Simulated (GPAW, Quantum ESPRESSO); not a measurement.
A computed O K-edge spectrum of one site in a crystal of Mo, O and Sr, with its zero at a photon energy of about 525.7 eV (raw 534.6 eV, less 8.8 eV of added terms; LDA puts this hole about 4 eV below PBE, itself good to a few eV). Method: Quantum ESPRESSO XSpectra, LDA, excited-electron core hole (neutral cell) in a small cell, dipole transitions, broadening that rises with energy.

Energy from the energy zero of the input (xe0, at the border of filled and empty states); intensity scaled to a mean of 1 over the first 20 eV:

| E (eV) | intensity |
| --- | --- |
| -2.00 | 0.06 |
| -1.25 | 0.10 |
| -0.50 | 0.28 |
| 0.25 | 1.06 |
| 1.00 | 0.71 |
| 1.75 | 0.65 |
| 2.50 | 1.25 |
| 3.25 | 2.21 |
| 4.00 | 2.11 |
| 4.75 | 1.85 |
| 5.50 | 1.24 |
| 6.25 | 0.79 |
| 7.00 | 0.73 |
| 7.75 | 0.88 |
| 8.50 | 1.00 |
| 9.25 | 1.10 |
| 10.00 | 1.20 |
| 10.75 | 1.15 |
| 11.50 | 0.97 |
| 12.25 | 0.79 |
| 13.00 | 0.66 |
| 13.75 | 0.62 |
| 14.50 | 0.66 |
| 15.25 | 0.74 |
| 16.00 | 0.80 |
| 16.75 | 0.83 |
| 17.50 | 0.80 |
| 18.25 | 0.74 |
| 19.00 | 0.67 |
| 19.75 | 0.62 |
| 20.50 | 0.58 |
| 21.25 | 0.56 |
| 22.00 | 0.55 |
| 22.75 | 0.57 |
| 23.50 | 0.60 |
| 24.25 | 0.64 |
| 25.00 | 0.68 |
| 25.75 | 0.72 |
| 26.50 | 0.76 |
| 27.25 | 0.80 |
| 28.00 | 0.84 |
| 28.75 | 0.86 |
| 29.50 | 0.88 |
| 30.25 | 0.87 |
| 31.00 | 0.85 |
| 31.75 | 0.82 |

What surroundings does the absorber have?

A K edge sees empty p states; the first features are O p mixed into the empty d states of the Mo neighbours, and the broad ones above probably into the cations' higher empty bands. It is atom 3 of SrMoO3 (Pm-3m), with 2 Mo at 2.04 Å (linear, site symmetry 4/mmm). Its main maxima below 24 eV lie at 0.1 eV (1.09), 3.6 eV (2.37), 4.3 eV (2.14), 10.3 eV (1.21) and 16.7 eV (0.83). A near-edge spectrum doesn't fix the structure by itself; it is matched against candidates. The unit cell's mesh shows no gap over 0.35 eV. That is right for a metallic compound; for a small-gap or correlated insulator it would be the fault of the functional or of the assumed magnetic order, and the hole would be screened too well. The holes are only 5.8 Å apart, so the shape is probably not converged with cell size; no larger cell was run here. Lifetime broadening is put in by hand, and intensities beyond about 20 eV depend on it and on the partial waves; weight that the partial waves miss at high energy is lost. The structure is a computed Materials Project entry and may be a hypothetical form.

Measured cost of the runs behind these results (LDA, SrMoO3, cutoff 50 Ry), on shared hosts:

| program | run | atoms | k-mesh | core hole | hardware | wall time |
| --- | --- | --- | --- | --- | --- | --- |
| Quantum ESPRESSO's pw.x | SCF | 5 | 7×7×7 | – | 4 MPI ranks of Arm Neoverse V2 | 21 s |
| Quantum ESPRESSO's pw.x | SCF | 10 | 6×6×6 | XCH | 4 MPI ranks of Arm Neoverse V2 | 89 s |
| Quantum ESPRESSO's xspectra.x | a stored spectrum broadened anew | 10 | 7×7×7 | XCH | 1 thread of Arm Neoverse V2 | 7.6 s |

Each time is that of one step. Some steps read the files of earlier runs, which need not all be listed here.

[Hosts, paths, dates, database ids (printed as entryN), source tags and the programs' standing remarks are cut or masked in the printed files.]

[Lists of maxima count a maximum above −3 eV only where it reaches 4 % of the highest in the window and stands out from its surroundings by 2 % of it (1.5 % where it reaches 55 %); shoulders and weaker maxima are passed over, and of the rest the first, up to two pre-edge ones and the few strongest are named.]

[This study's Quantum ESPRESSO runs used version 7.5.]
